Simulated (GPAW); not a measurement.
Consider NbRu (C2/m).

```xyz
2
Lattice="2.3289 -1.6371 0.0000 2.3289 1.6371 0.0000 -0.0145 0.0000 4.2371" Properties=species:S:1:pos:R:3 pbc="T T T"
Ru    2.3217    0.0000    2.1185
Nb    0.0000    0.0000    0.0000
```

Absorber: atom 2, with 4 Ru at 2.68 Å, 4 Nb at 2.85 Å, 4 Ru at 3.14 to 3.15 Å and 2 Nb at 3.27 Å (14-fold, site symmetry 2/m). Method: GPAW, LDA, excited-electron core hole (neutral cell), 8-atom cell with 5.4 Å between holes, 6×6×6 k points, dipole transitions, Gaussian full width 1.66 eV up to 4 eV, rising linearly to 3.5 eV at 25 eV.

Question: Predict the near-edge structure at the Nb L₃ edge.

Main maxima up to 30 eV above the zero (height): 1.6 eV (3.65) and 11.4 eV (0.68). At an L edge the dipole rule selects empty d (and weakly s) states on the absorber, and the strong line at the onset measures the empty part of its d band. 

The Nb L₃ spectrum (energy from the lowest empty level; intensity scaled to a mean of 1 over the first 20 eV; polarised curves are means over the symmetry-equivalent atoms):

| E (eV) | isotropic | ε ∥ x | ε ∥ y | ε ∥ z |
| --- | --- | --- | --- | --- |
| -2.0 | 0.01 | 0.01 | 0.00 | 0.01 |
| -1.5 | 0.04 | 0.04 | 0.04 | 0.05 |
| -1.0 | 0.19 | 0.19 | 0.17 | 0.22 |
| -0.5 | 0.64 | 0.62 | 0.56 | 0.74 |
| 0.0 | 1.43 | 1.35 | 1.28 | 1.67 |
| 0.5 | 2.39 | 2.21 | 2.21 | 2.75 |
| 1.0 | 3.20 | 2.99 | 3.03 | 3.59 |
| 1.5 | 3.62 | 3.48 | 3.46 | 3.92 |
| 2.0 | 3.51 | 3.43 | 3.41 | 3.70 |
| 2.5 | 2.93 | 2.81 | 2.97 | 2.99 |
| 3.0 | 2.21 | 2.09 | 2.38 | 2.16 |
| 3.5 | 1.59 | 1.55 | 1.77 | 1.43 |
| 4.0 | 1.13 | 1.22 | 1.27 | 0.90 |
| 4.5 | 0.87 | 1.03 | 0.94 | 0.63 |
| 5.0 | 0.72 | 0.88 | 0.73 | 0.54 |
| 5.5 | 0.63 | 0.75 | 0.60 | 0.53 |
| 6.0 | 0.56 | 0.63 | 0.51 | 0.53 |
| 6.5 | 0.50 | 0.54 | 0.45 | 0.51 |
| 7.0 | 0.45 | 0.47 | 0.41 | 0.46 |
| 7.5 | 0.39 | 0.40 | 0.37 | 0.41 |
| 8.0 | 0.35 | 0.33 | 0.34 | 0.38 |
| 8.5 | 0.35 | 0.30 | 0.36 | 0.40 |
| 9.0 | 0.41 | 0.32 | 0.43 | 0.46 |
| 9.5 | 0.50 | 0.39 | 0.54 | 0.57 |
| 10.0 | 0.59 | 0.48 | 0.63 | 0.66 |
| 10.5 | 0.65 | 0.56 | 0.68 | 0.70 |
| 11.0 | 0.67 | 0.63 | 0.68 | 0.70 |
| 11.5 | 0.68 | 0.68 | 0.67 | 0.68 |
| 12.0 | 0.67 | 0.70 | 0.66 | 0.66 |
| 12.5 | 0.67 | 0.71 | 0.65 | 0.64 |
| 13.0 | 0.67 | 0.71 | 0.65 | 0.63 |
| 13.5 | 0.67 | 0.72 | 0.66 | 0.63 |
| 14.0 | 0.67 | 0.73 | 0.66 | 0.63 |
| 14.5 | 0.67 | 0.73 | 0.65 | 0.63 |
| 15.0 | 0.66 | 0.72 | 0.64 | 0.62 |
| 15.5 | 0.64 | 0.69 | 0.63 | 0.61 |
| 16.0 | 0.62 | 0.65 | 0.61 | 0.59 |
| 16.5 | 0.59 | 0.60 | 0.61 | 0.57 |
| 17.0 | 0.58 | 0.57 | 0.61 | 0.56 |
| 17.5 | 0.58 | 0.55 | 0.62 | 0.56 |
| 18.0 | 0.59 | 0.55 | 0.63 | 0.58 |
| 18.5 | 0.60 | 0.56 | 0.63 | 0.60 |
| 19.0 | 0.60 | 0.57 | 0.61 | 0.62 |
| 19.5 | 0.58 | 0.56 | 0.58 | 0.61 |
| 20.0 | 0.55 | 0.53 | 0.53 | 0.59 |
| 20.5 | 0.51 | 0.50 | 0.48 | 0.54 |
| 21.0 | 0.47 | 0.46 | 0.45 | 0.50 |
| 21.5 | 0.44 | 0.44 | 0.43 | 0.46 |
| 22.0 | 0.43 | 0.44 | 0.43 | 0.44 |
| 22.5 | 0.44 | 0.45 | 0.44 | 0.44 |
| 23.0 | 0.46 | 0.47 | 0.46 | 0.45 |
| 23.5 | 0.48 | 0.50 | 0.47 | 0.47 |
| 24.0 | 0.50 | 0.52 | 0.48 | 0.50 |
| 24.5 | 0.51 | 0.54 | 0.49 | 0.51 |
| 25.0 | 0.52 | 0.54 | 0.50 | 0.52 |
| 25.5 | 0.52 | 0.54 | 0.50 | 0.53 |
| 26.0 | 0.52 | 0.53 | 0.50 | 0.53 |
| 26.5 | 0.52 | 0.53 | 0.51 | 0.52 |
| 27.0 | 0.52 | 0.52 | 0.52 | 0.52 |
| 27.5 | 0.52 | 0.51 | 0.53 | 0.53 |
| 28.0 | 0.53 | 0.51 | 0.53 | 0.53 |
| 28.5 | 0.53 | 0.51 | 0.54 | 0.53 |
| 29.0 | 0.53 | 0.51 | 0.54 | 0.54 |
| 29.5 | 0.53 | 0.51 | 0.55 | 0.54 |
| 30.0 | 0.53 | 0.51 | 0.55 | 0.54 |
| 30.5 | 0.53 | 0.51 | 0.56 | 0.53 |
| 31.0 | 0.54 | 0.52 | 0.57 | 0.53 |
| 31.5 | 0.55 | 0.53 | 0.58 | 0.53 |
| 32.0 | 0.55 | 0.53 | 0.58 | 0.53 |

Only the L₃ part is meant: spin–orbit coupling of the core level isn't computed and the L₂ copy isn't added. The script folds with a Gaussian, whereas the core hole's own line is a Lorentzian, so the onset is too steep and the first peak too high. The holes are only 5.4 Å apart, so the shape is probably not converged with cell size; no larger cell was run here. The structure is a computed Materials Project entry and may be a hypothetical form.

Wall times of the underlying runs (GPAW, LDA, NbRu, cutoff 430 eV), all on 2 MPI ranks of Arm Neoverse N1, shared host:

| run | atoms | k-mesh | spectrum's k-mesh | empty bands | core hole | wall time |
| --- | --- | --- | --- | --- | --- | --- |
| SCF | 2 | 9×9×6 | – | – | – | 32 s |
| core-level spectrum | 8 | 6×6×6 | 6×6×6 | 120 | XCH | 21 min |

[Banner, clock and machine lines of the logs are left out without a mark of their own.]

[Logs are printed without paths, hosts, clocks, repeated set-up lines and the standing remarks that a program may print on its own settings, such as how far it seeks lower states.]

[Hosts, paths, dates, database ids (printed as entryN), source tags and the programs' standing remarks are cut or masked in the printed files.]

[Lists of maxima count a maximum above −3 eV only where it reaches 4 % of the highest in the window and stands out from its surroundings by 2 % of it (1.5 % where it reaches 55 %); shoulders and weaker maxima are passed over, and of the rest the first, up to two pre-edge ones and the few strongest are named.]
